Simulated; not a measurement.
# Charge state 0 of Br_O in MgO (Fm-3m)

Wanted: the geometry of Br_O at charge 0 in MgO (Fm-3m), and the states that it brings. We take a cell of 54 host atoms with 1 O taken out and 1 Br put in.

Method: plane-wave PAW DFT, r2SCAN; relaxation and single points of a defect supercell.

**1. Set-up**

The cell holds 54 atoms: 27 Mg, 26 O and 1 Br. Cell: a = 8.925 Å, b = 8.925 Å, c = 8.925 Å, α = 60.0°, β = 60.0°, γ = 60.0°. It derives from MgO (space group Fm-3m). Nearest the centre at fractional (0.500, 0.500, 0.500): Br28 at 0.00 Å, Mg51 at 2.10 Å, Mg47 at 2.10 Å, Mg35 at 2.10 Å, Mg45 at 2.10 Å, Mg29 at 2.10 Å, Mg33 at 2.10 Å, O30 at 2.98 Å.

The host's dielectric constants go in as inputs: 3.24 for the electrons alone, 10.37 with the ions, from a response run on this crystal (DFPT, PBEsol) at that run's own cell.

The cell's shortest repeat is 8.9 Å.

The run is spin-polarised, with the moment locked to 1 μB.

**2. Relaxing the atoms, r2SCAN**

Random displacements of about 0.05 Å break the site symmetry at the start, so that the relaxation can reach a distorted minimum if there is one. Forces are taken at one point at (¼, ¼, ¼). The electron count is odd, so at least one spin is unpaired; this run locks the moment at 1 μB.

q0_M1.relax/input.yaml

```yaml
crystal:
  lattice:
    - [0.0, 6.31124291, 6.31124291]
    - [6.31124291, 0.0, 6.31124291]
    - [6.31124291, 6.31124291, 0.0]
  atoms:
    - { symbol: Mg, position: [0.0, 0.0, 0.0] }
    - { symbol: O, position: [0.16666667, 0.16666667, 0.16666667] }
    - { symbol: Mg, position: [0.0, 0.0, 0.33333333] }
    - { symbol: O, position: [0.16666667, 0.16666667, 0.5] }
    - { symbol: Mg, position: [0.0, 0.0, 0.66666667] }
    - { symbol: O, position: [0.16666667, 0.16666667, 0.83333333] }
    - { symbol: Mg, position: [0.0, 0.33333333, 0.0] }
    - { symbol: O, position: [0.16666667, 0.5, 0.16666667] }
    - { symbol: Mg, position: [0.0, 0.33333333, 0.33333333] }
    - { symbol: O, position: [0.16666667, 0.5, 0.5] }
    - { symbol: Mg, position: [0.0, 0.33333333, 0.66666667] }
    - { symbol: O, position: [0.16666667, 0.5, 0.83333333] }
    - { symbol: Mg, position: [0.0, 0.66666667, 0.0] }
    - { symbol: O, position: [0.16666667, 0.83333333, 0.16666667] }
    - { symbol: Mg, position: [0.0, 0.66666667, 0.33333333] }
    - { symbol: O, position: [0.16666667, 0.83333333, 0.5] }
    - { symbol: Mg, position: [0.0, 0.66666667, 0.66666667] }
    - { symbol: O, position: [0.16666667, 0.83333333, 0.83333333] }
    - { symbol: Mg, position: [0.33333333, 0.0, 0.0] }
    - { symbol: O, position: [0.5, 0.16666667, 0.16666667] }
    - { symbol: Mg, position: [0.33333333, 0.0, 0.33333333] }
    - { symbol: O, position: [0.5, 0.16666667, 0.5] }
    - { symbol: Mg, position: [0.33333333, 0.0, 0.66666667] }
    - { symbol: O, position: [0.5, 0.16666667, 0.83333333] }
    - { symbol: Mg, position: [0.33333333, 0.33333333, 0.0] }
    - { symbol: O, position: [0.5, 0.5, 0.16666667] }
    - { symbol: Mg, position: [0.33333333, 0.33333333, 0.33333333] }
    - { symbol: Br, position: [0.5, 0.5, 0.5] }
    - { symbol: Mg, position: [0.33333333, 0.33333333, 0.66666667] }
    - { symbol: O, position: [0.5, 0.5, 0.83333333] }
    - { symbol: Mg, position: [0.33333333, 0.66666667, 0.0] }
    - { symbol: O, position: [0.5, 0.83333333, 0.16666667] }
    - { symbol: Mg, position: [0.33333333, 0.66666667, 0.33333333] }
    - { symbol: O, position: [0.5, 0.83333333, 0.5] }
    - { symbol: Mg, position: [0.33333333, 0.66666667, 0.66666667] }
    - { symbol: O, position: [0.5, 0.83333333, 0.83333333] }
    - { symbol: Mg, position: [0.66666667, 0.0, 0.0] }
    - { symbol: O, position: [0.83333333, 0.16666667, 0.16666667] }
    - { symbol: Mg, position: [0.66666667, 0.0, 0.33333333] }
    - { symbol: O, position: [0.83333333, 0.16666667, 0.5] }
    - { symbol: Mg, position: [0.66666667, 0.0, 0.66666667] }
    - { symbol: O, position: [0.83333333, 0.16666667, 0.83333333] }
    - { symbol: Mg, position: [0.66666667, 0.33333333, 0.0] }
    - { symbol: O, position: [0.83333333, 0.5, 0.16666667] }
    - { symbol: Mg, position: [0.66666667, 0.33333333, 0.33333333] }
    - { symbol: O, position: [0.83333333, 0.5, 0.5] }
    - { symbol: Mg, position: [0.66666667, 0.33333333, 0.66666667] }
    - { symbol: O, position: [0.83333333, 0.5, 0.83333333] }
    - { symbol: Mg, position: [0.66666667, 0.66666667, 0.0] }
    - { symbol: O, position: [0.83333333, 0.83333333, 0.16666667] }
    - { symbol: Mg, position: [0.66666667, 0.66666667, 0.33333333] }
    - { symbol: O, position: [0.83333333, 0.83333333, 0.5] }
    - { symbol: Mg, position: [0.66666667, 0.66666667, 0.66666667] }
    - { symbol: O, position: [0.83333333, 0.83333333, 0.83333333] }
  host:
    repeats: [3, 3, 3]
    atoms:
      - { symbol: Mg, position: [0.0, 0.0, 0.0] }
      - { symbol: O, position: [0.5, 0.5, 0.5] }
basis:
  ecutwfc: 500
  xc_grid: 2
hamiltonian:
  xc: r2scan
  pseudopotentials: { kind: paw, paw: { folder: soft_1 } }
kpoints:
  mp_grid: { grid: [1, 1, 1], shift: [0.25, 0.25, 0.25] }
magnetization:
  spin_polarized: true
  initial_magnetization: 1
  spin_locking: { lock_magnetization: hard }
scf:
  occupations: { method: fixed }
  max_iter: 80
output:
  forces: true
  charged_corrections:
    epsilon: 3.24
    static_epsilon: 10.37
    defect_position: [0.5, 0.5, 0.5]
relax:
  f_tol: 0.02
  max_steps: 80
  random_displacement: { amplitude: 0.05, seed: 2794 }
checkpoint:
  write: "../q0_M1.relax.run"
  compress: false
  write_wavefunctions: true
  write_every: 100000
```

Run with:

```console
dft run input.yaml --threads 4 --pin off --max-ram 7536MiB --backend cpu --events-out ev --progress --plain --runs-dir out
```

Numbers of over 12 decimals in the logs are rounded to 6 here.

Log:

```text
[... repeated set-up lines and file paths are left out, and long positions are rounded to six places ...]
Warning: This run holds its total moment fixed (magnetization.spin_locking.lock_magnetization: hard) and mixes its density by anderson or broyden (scf.mixing.algorithm, typed or taken by auto). [...]
Engine: dft, aarch64-unknown-linux-gnu
Pseudopotentials: kind: paw
Pseudopotential: Mg, paw, valence charge 10, recommended cutoff 500 eV (meta_gga), soft_1/Mg.paw
Pseudopotential: O, paw, valence charge 6, recommended cutoff 500 eV (meta_gga), soft_1/O.paw
Pseudopotential: Br, paw, valence charge 7, recommended cutoff 500 eV (meta_gga), soft_1/Br.paw
Functional definition: r2SCAN
  parameter k0 = 0.174
  parameter k1 = 0.065
  parameter a1 = 4.9479
  exchange = r2scan_x(k0 = k0, k1 = k1, a1 = a1)
  correlation = r2scan_c
Crystal: 54 atoms, lattice volume = 502.776 Å³
Basis set: ecut = 500 eV, 12675 PW (Γ), exchange–correlation on 144×144×144 points (8 copies of the dense FFT grid, shifted against one another)
Bands: 271, of which v1, the nominal top of the filled ones, is band 217 counted from 1 (216 counted from 0)
Symmetry: 1 space group operations
k-points: 1
Non-local potential: Mg, projectors of the file, l = 0: 3, l = 1: 2, l = 2: 1
Non-local potential: O, projectors of the file, l = 0: 2, l = 1: 2, l = 2: 1
Non-local potential: Br, projectors of the file, l = 0: 2, l = 1: 2, l = 2: 2
PAW form: soft (Blöchl's): semilocal exchange-correlation on the pseudo side does not see the compensation charge
PAW frozen core: Mg, regenerated for the run's functional (the file was generated under x = pbe(κ = 0.804, μ = 0.219515), c = pbe(β = 0.066725))
PAW frozen core: O, regenerated for the run's functional (the file was generated under x = pbe(κ = 0.804, μ = 0.219515), c = pbe(β = 0.066725))
PAW frozen core: Br, regenerated for the run's functional (the file was generated under x = pbe(κ = 0.804, μ = 0.219515), c = pbe(β = 0.066725))
PAW one-centre angular grid: Mg, 302 points (default); XC on 224 Gauss nodes
PAW one-centre angular grid: O, 302 points (default); XC on 160 Gauss nodes
PAW one-centre angular grid: Br, 302 points (default); XC on 160 Gauss nodes
Initial density: superposition of atomic densities (chi_scale 0.1, normalization cell, long waves kept (reshape's long-wave potential 0.06 eV rms))
Starting moments: Σ|m| = 1 μB on 54 of 54 sites
Initial wavefunctions: pseudopotential atomic-orbital guess
Functional: x = r2scan, c = r2scan; τ floored in thin density (d = 2e-4 eV/Å³)
SCF iter   1: F=—  HF=-69653.973122 eV  |F-HF|=—  |Δ(HF+E_count)|=         —  Δρ=4.11e-2 (↑3.72e-2 ↓4.11e-2)  dr2=1.70e1  dr2_τ=4.84e-1  dr2_m=2.10e-2  M=1.000 μB ∫|m|=1.000 μB  β_m=1.20  ethr=3.10e-3  ⟨swp⟩=6.0  Hψ=1576  notcnv=0  defer=102
preconditioner: auto → Resta (q_TF=auto, 2.661 Å⁻¹)  ε∞=3.0  [insulator: Δε(μ)=1.743 eV  Ē_g=17.044 eV  n_scr=168 (ndim 8)  ℏωp=24.4 eV  f_vac=0.000  ε∞_Penn≈3.0]
spin=Collinear: Resta preconditioning applied to the charge; magnetization (m = ρ↑ − ρ↓) channel mixes plain (no charge-response kernel on spin).
SCF iter   2: F=—  HF=-69659.623297 eV  |F-HF|=—  |Δ(HF+E_count)|=    5.65e0  Δρ=2.77e-2 (↑2.77e-2 ↓2.72e-2)  dr2=8.98e0  dr2_τ=8.18e-2  dr2_m=8.26e-4  M=1.000 μB ∫|m|=1.035 μB  β_m=1.20  ethr=3.10e-3  ⟨swp⟩=3.0  Hψ=967  notcnv=0  defer=102  κ⁻¹=1.0e0(r=1)
SCF iter   3: F=—  HF=-69663.302873 eV  |F-HF|=—  |Δ(HF+E_count)|=    3.68e0  Δρ=8.89e-3 (↑8.25e-3 ↓8.89e-3)  dr2=9.34e-1  dr2_τ=2.00e-2  dr2_m=4.00e-3  M=1.000 μB ∫|m|=1.033 μB  β_m=1.20  ethr=2.07e-3  ⟨swp⟩=4.0  Hψ=863  notcnv=0  defer=103  κ⁻¹=9.2e-2(r=2)
SCF iter   4: F=—  HF=-69664.188111 eV  |F-HF|=—  |Δ(HF+E_count)|=   8.85e-1  Δρ=4.48e-3 (↑4.25e-3 ↓4.48e-3)  dr2=1.55e-1  dr2_τ=3.40e-3  dr2_m=6.75e-4  M=1.000 μB ∫|m|=1.031 μB  β_m=1.20  ethr=2.16e-4  ⟨swp⟩=2.5  Hψ=891  notcnv=0  defer=104  κ⁻¹=6.3e-3(r=3)
SCF iter   5: F=—  HF=-69664.256601 eV  |F-HF|=—  |Δ(HF+E_count)|=   6.85e-2  Δρ=1.49e-3 (↑1.49e-3 ↓1.20e-3)  dr2=1.72e-2  dr2_τ=2.80e-4  dr2_m=1.13e-3  M=1.000 μB ∫|m|=1.027 μB  β_m=1.20  ethr=3.57e-5  ⟨swp⟩=2.0  Hψ=878  notcnv=0  defer=105  κ⁻¹=2.7e-3(r=4)
SCF iter   6: F=—  HF=-69664.271163 eV  |F-HF|=—  |Δ(HF+E_count)|=   1.46e-2  Δρ=4.90e-4 (↑4.90e-4 ↓4.90e-4)  dr2=1.66e-3  dr2_τ=7.65e-5  dr2_m=4.18e-6  M=1.000 μB ∫|m|=1.026 μB  β_m=1.20  ethr=3.98e-6  ⟨swp⟩=2.0  Hψ=878  notcnv=0  defer=105  κ⁻¹=8.5e-5(r=5)
SCF iter   7: F=—  HF=-69664.276454 eV  |F-HF|=—  |Δ(HF+E_count)|=   5.29e-3  Δρ=2.17e-4 (↑2.17e-4 ↓2.12e-4)  dr2=3.17e-4  dr2_τ=1.43e-5  dr2_m=2.07e-6  M=1.000 μB ∫|m|=1.027 μB  β_m=1.20  ethr=3.84e-7  ⟨swp⟩=2.0  Hψ=928  notcnv=0  defer=105  κ⁻¹=2.4e-5(r=6)
SCF iter   8: F=—  HF=-69664.277617 eV  |F-HF|=—  |Δ(HF+E_count)|=   1.16e-3  Δρ=6.01e-5 (↑6.01e-5 ↓5.88e-5)  dr2=3.40e-5  dr2_τ=1.12e-6  dr2_m=1.11e-7  M=1.000 μB ∫|m|=1.026 μB  β_m=1.20  ethr=7.33e-8  ⟨swp⟩=2.0  Hψ=874  notcnv=0  defer=105  κ⁻¹=3.3e-6(r=7)
SCF iter   9: F=—  HF=-69664.277668 eV  |F-HF|=—  |Δ(HF+E_count)|=   5.15e-5  Δρ=2.76e-5 (↑2.73e-5 ↓2.76e-5)  dr2=5.66e-6  dr2_τ=1.88e-7  dr2_m=3.17e-8  M=1.000 μB ∫|m|=1.026 μB  β_m=1.20  ethr=2.31e-9  ⟨swp⟩=3.5  Hψ=1417  notcnv=0  κ⁻¹=3.7e-7(r=8)
SCF iter  10: F=-69664.277686 eV  HF=-69664.277683 eV  |F-HF|=3.24e-6  |Δ(HF+E_count)|=   1.47e-5  Δρ=1.35e-5 (↑1.35e-5 ↓1.34e-5)  dr2=1.33e-6  dr2_τ=4.63e-8  dr2_m=1.03e-8  M=1.000 μB ∫|m|=1.026 μB  ethr=1.31e-9  ⟨swp⟩=3.0  Hψ=1377  notcnv=0
SCF 1 converged in 10 iterations: F = -69664.277686 eV  dr2 = 1.33e-6
  greatest PAW one-centre occupation: 1.000 electrons in one spin orbital (limit 2), on the Mg atom at site 28 (counted from 0), in its partial waves of l = 0
relax step   1: F+E_penalty+E_count = -69664.27768639 eV  Δ(F+E_penalty+E_count) = +0.000e0 eV  max|allowed force component| = 8.652e0 eV/Å  Δτ_max = 0.0000 Å  (10 SCF iters, dr2 threshold 1.00e-5 eV, accepted)
[... the SCF cycles and remarks between the steps are left out from here to the last step ...]
relax step   2: F+E_penalty+E_count = -69668.65498133 eV  Δ(F+E_penalty+E_count) = -4.377e0 eV  max|allowed force component| = 2.362e0 eV/Å  Δτ_max = 0.1957 Å  (7 SCF iters, dr2 threshold 1.00e-4 eV, accepted)
relax step   3: F+E_penalty+E_count = -69669.60025284 eV  Δ(F+E_penalty+E_count) = -9.453e-1 eV  max|allowed force component| = 3.044e-1 eV/Å  Δτ_max = 0.1288 Å  (7 SCF iters, dr2 threshold 1.00e-4 eV, accepted)
relax step   4: F+E_penalty+E_count = -69669.61683237 eV  Δ(F+E_penalty+E_count) = -1.658e-2 eV  max|allowed force component| = 2.896e-2 eV/Å  Δτ_max = 0.0150 Å  (6 SCF iters, dr2 threshold 5.79e-6 eV, accepted)
SCF iter   1: F=—  HF=-69669.616774 eV  |F-HF|=—  |Δ(HF+E_count)|=         —  Δρ=6.75e-5 (↑6.43e-5 ↓6.75e-5)  dr2=6.71e-5  dr2_τ=4.43e-4  dr2_m=3.39e-7  M=1.000 μB ∫|m|=1.026 μB  β_m=1.20  ethr=2.68e-7  ⟨swp⟩=4.0  Hψ=965  notcnv=0  defer=103
SCF iter   2: F=—  HF=-69669.617302 eV  |F-HF|=—  |Δ(HF+E_count)|=   5.27e-4  Δρ=4.59e-5 (↑4.59e-5 ↓4.54e-5)  dr2=3.24e-5  dr2_τ=6.35e-7  dr2_m=5.01e-9  M=1.000 μB ∫|m|=1.026 μB  β_m=1.20  ethr=1.55e-8  ⟨swp⟩=2.0  Hψ=797  notcnv=0  defer=102  κ⁻¹=1.0e0(r=1)
SCF iter   3: F=—  HF=-69669.617299 eV  |F-HF|=—  |Δ(HF+E_count)|=   2.16e-6  Δρ=2.48e-5 (↑2.41e-5 ↓2.48e-5)  dr2=8.41e-6  dr2_τ=1.83e-7  dr2_m=5.26e-9  M=1.000 μB ∫|m|=1.026 μB  β_m=1.20  ethr=7.48e-9  ⟨swp⟩=2.0  Hψ=582  notcnv=0  defer=102  κ⁻¹=1.8e-2(r=2)
SCF iter   4: F=—  HF=-69669.617300 eV  |F-HF|=—  |Δ(HF+E_count)|=   9.83e-7  Δρ=5.08e-6 (↑5.08e-6 ↓4.93e-6)  dr2=2.68e-7  dr2_τ=6.87e-9  dr2_m=1.41e-9  M=1.000 μB ∫|m|=1.026 μB  β_m=1.20  ethr=1.94e-9  ⟨swp⟩=2.0  Hψ=880  notcnv=0  defer=102  κ⁻¹=2.7e-4(r=3)
SCF iter   5: F=—  HF=-69669.617300 eV  |F-HF|=—  |Δ(HF+E_count)|=   1.07e-7  Δρ=2.65e-6 (↑2.65e-6 ↓2.55e-6)  dr2=8.34e-8  dr2_τ=1.62e-9  dr2_m=7.46e-10  M=1.000 μB ∫|m|=1.026 μB  β_m=1.20  ethr=2.31e-11  ⟨swp⟩=3.0  Hψ=1416  notcnv=0  κ⁻¹=8.8e-5(r=4)
SCF iter   6: F=-69669.617301 eV  HF=-69669.617301 eV  |F-HF|=2.39e-9  |Δ(HF+E_count)|=   2.86e-8  Δρ=1.10e-6 (↑9.83e-7 ↓1.10e-6)  dr2=1.43e-8  dr2_τ=2.36e-10  dr2_m=3.08e-10  M=1.000 μB ∫|m|=1.026 μB  ethr=1.93e-11  ⟨swp⟩=3.0  Hψ=1416  notcnv=0
SCF 5 converged in 6 iterations: F = -69669.617301 eV  dr2 = 1.43e-8
relax step   5: F+E_penalty+E_count = -69669.61730052 eV  Δ(F+E_penalty+E_count) = -4.681e-4 eV  max|allowed force component| = 4.064e-3 eV/Å  Δτ_max = 0.0022 Å  (6 SCF iters, accepted)
NSCF: frozen V_eff on 1 k-points
the band table was solved once a step of the walk had ended and its energy, with any forces and stress, was formed, with the checks that follow a solve (2272 applications of the Hamiltonian). They found nothing against the state; [...]
iter 1 solved again at ethr=3.34e-12 eV; its pass at ethr=3.10e-3 eV (dr2=1.45e-8 eV) is discarded
SCF iter   1: F=—  HF=-69669.617301 eV  |F-HF|=—  |Δ(HF+E_count)|=         —  Δρ=1.11e-6 (↑9.83e-7 ↓1.11e-6)  dr2=1.43e-8  dr2_τ=2.35e-10  dr2_m=3.08e-10  M=1.000 μB ∫|m|=1.026 μB  β_m=1.20  ethr=3.34e-12  ⟨swp⟩=1.0  Hψ=1506  notcnv=0
SCF iter   2: F=-69669.617301 eV  HF=-69669.617301 eV  |F-HF|=1.69e-9  |Δ(HF+E_count)|=   2.40e-9  Δρ=7.52e-7 (↑7.52e-7 ↓7.25e-7)  dr2=7.59e-9  dr2_τ=1.26e-10  dr2_m=1.47e-11  M=1.000 μB ∫|m|=1.026 μB  ethr=3.30e-12  ⟨swp⟩=2.0  Hψ=983  notcnv=0
SCF 6 converged in 2 iterations: F = -69669.617301 eV  dr2 = 7.59e-9
NSCF: frozen V_eff on 1 k-points
the band table was solved once a step of the walk had ended and its energy, with any forces and stress, was formed, with the checks that follow a solve (1588 applications of the Hamiltonian). They found nothing against the state; [...]
SCF converged after 2 iterations
Stability not checked: this state was not tested for a lower state beside it, because the mixer in use, unlike msr1, does not test its closes by its own steps (another_mixer; see scf.mixing.algorithm and scf.lower_state_search)
Magnetization: 1.0000 μB (217.0000 up, 216.0000 down)
Absolute magnetization: 1.0260 μB (∫|ρ↑−ρ↓|, with the PAW one-centre terms)
Spin contamination: 0.0002 ħ² per cell (⟨S²⟩ above its minimum at these occupations)
Per-site moments (μB) at R_I (Å): [(0.00393235, 0.844792), (0.010664, 0.866022), (0.00598408, 0.861739), [... 51 left out ...]
Free energy (F): -69669.617301 eV
Harris-Foulkes:  -69669.617301 eV  (|F-HF|=1.69e-9)
Internal energy: -69669.617301 eV  (E = F + TS)
E sigma→0 (E₀):  -69669.617301 eV
Fermi energy:    14.218539 (↑ 14.218539, ↓ 8.087969) eV
--- Per-component energies (eV) ---
  E_band       = -8277.819271
  E_kinetic    = 6597.263692
  E_local      = -45686.477526  (includes V_loc(G=0)·N_el)
  E_nonlocal   = 6664.658077
  E_hartree    = 15255.274367
  E_xc         = -2789.737534
  E_vxc        = -3871.914428  (∫ρ·V_xc dr)
  E_paw        = -14837.257474  (= ΣΔE_a)
  E_vpaw       = -2736.020748  (= ΣTr[D̂ρ^β])
  E_aug_tail   = 0.007039  (compensation charges beyond the density's cutoff)
  E_vtau       = 244.115136  (kinetic-family band-sum trace: ∫τ·v_τ [+ j·A + Jᵃ·Aᵃ] dr)
  E_ewald      = -34871.651661
  E_core_change = -1.696280  (= ΣΔE_core)
  E_smearing   = -0.000000  (= −TS)
  E_closure    = 0.000000  (closes the sum)
  Σ components = -69669.617301   (vs F -69669.617301, Δ=0.00e0)
--- Forces (eV/Å), atoms counted from 1 ---
  atom   1  Mg     0.00033551     0.00045276    -0.00011009
  atom   2  O      0.00019391     0.00044958    -0.00011926
  [... 9 atoms left out ...]
  atom  12  O      0.00174543     0.00048672    -0.00077583
  [... 15 atoms left out ...]
  atom  28  Br     0.00103135     0.00059547     0.00001653
  atom  29  Mg    -0.00030085     0.00057145     0.00344207
  atom  30  O      0.00082710     0.00071241    -0.00027557
  [... 1 atom left out ...]
  atom  32  O     -0.00033553    -0.00082755     0.00116136
  atom  33  Mg     0.00010909     0.00413579     0.00007179
  [... 1 atom left out ...]
  atom  35  Mg    -0.00373235     0.00137845     0.00093887
  [... 9 atoms left out ...]
  atom  45  Mg     0.00418032    -0.00001384    -0.00032708
  [... 1 atom left out ...]
  atom  47  Mg     0.00070852    -0.00355040     0.00068481
  [... 3 atoms left out ...]
  atom  51  Mg     0.00117697     0.00091858    -0.00370411
  [... 3 atoms left out ...]
  max |Σ_I F_I| component: 2.73e-2 eV/Å
--- Band table (eV) ---
  k-point 0 ↑: bands = ["-67.1566", "-67.1560", "-67.1560", "-67.1559", [... 263 left out ...] "21.4896", "21.5549", "21.6765", "21.7611"]
  k-point 0 ↓: bands = ["-67.1526", "-67.1519", "-67.1519", "-67.1518", [... 263 left out ...] "21.5719", "21.6268", "21.7547", "21.8260"]
--- Relaxed structure (5 steps of the walk, 5 accepted, 0 SCFs on fresh bases) ---
  F+E_penalty+E_count = -69669.61730052 eV   max|allowed force component| = 4.064e-3 eV/Å
  atoms:
    - { symbol: Mg, position: [0.000177, -6.771177556731255e-5, 0.000430] }
    - { symbol: O, position: [0.166520, 0.166274, 0.166786] }
    [... 9 atoms left out ...]
    - { symbol: O, position: [0.165619, 0.499925, 0.835006] }
    [... 15 atoms left out ...]
    - { symbol: Br, position: [0.500182, 0.499932, 0.500413] }
    - { symbol: Mg, position: [0.313868, 0.313626, 0.686721] }
    - { symbol: O, position: [0.500217, 0.499965, 0.834937] }
    [... 1 atom left out ...]
    - { symbol: O, position: [0.500175, 0.834504, 0.165879] }
    - { symbol: Mg, position: [0.313859, 0.686223, 0.314123] }
    [... 1 atom left out ...]
    - { symbol: Mg, position: [0.313894, 0.686237, 0.686740] }
    [... 9 atoms left out ...]
    - { symbol: Mg, position: [0.686473, 0.313608, 0.314125] }
    [... 1 atom left out ...]
    - { symbol: Mg, position: [0.686477, 0.313652, 0.686745] }
    [... 3 atoms left out ...]
    - { symbol: Mg, position: [0.686490, 0.686242, 0.314151] }
    [... 3 atoms left out ...]
```

Run time: 2.5 min. Hardware: 4 threads of Arm Neoverse V1, shared host; peak memory 2.4 GiB; 9.7 min of CPU time.

Relaxation path:

```
step  energy less that of the first step (eV)  largest force component (eV/Å)
   1                                   0.0000                          8.6520
   2                                  -4.3773                          2.3616
   3                                  -5.3226                          0.3044
   4                                  -5.3391                          0.0290
   5                                  -5.3396                          0.0041
```

The atoms that moved most (Å, from the sites as typed, ahead of the random displacement, the mean shift of all atoms taken out):

| atom | dx | dy | dz | length |
| --- | --- | --- | --- | --- |
| Mg33 | 0.000 | -0.248 | 0.000 | 0.248 |
| Mg45 | -0.248 | 0.000 | 0.000 | 0.248 |
| Mg51 | 0.000 | 0.000 | 0.248 | 0.248 |
| Mg29 | 0.000 | 0.000 | -0.248 | 0.248 |
| Mg35 | 0.248 | 0.000 | 0.000 | 0.248 |
| Mg47 | 0.000 | 0.248 | 0.000 | 0.248 |
| O14 | 0.000 | -0.056 | 0.000 | 0.056 |
| O38 | -0.056 | 0.000 | 0.000 | 0.056 |

The largest force component ends at 0.0041 eV/Å, within the tolerance of 0.02 eV/Å. The energy fell by 5.34 eV, counted from the randomly displaced start.

Neighbours of Br28 at the end:

```csv
atom,distance (Å)
Mg45,2.352
Mg33,2.352
Mg51,2.352
Mg29,2.352
Mg47,2.352
Mg35,2.352
O26,2.986
O10,2.986
O22,2.986
O46,2.986
O34,2.986
O32,2.986
O44,2.986
O30,2.986
O40,2.986
O16,2.986
```

(Continued in part 2 of 2.)

[Logs are printed without paths, hosts, clocks, repeated set-up lines and the standing remarks that a program may print on its own settings, such as how far it seeks lower states.]

[Hosts, paths, dates, database ids (printed as entryN), source tags and the programs' standing remarks are cut or masked in the printed files.]

[A defect's name tells the site on which it was built; relaxed atoms can leave that site.]

[For some hosts the program warned that the k-mesh of the response run may be too coarse for force constants and the static dielectric constant; such warnings are not shown here.]
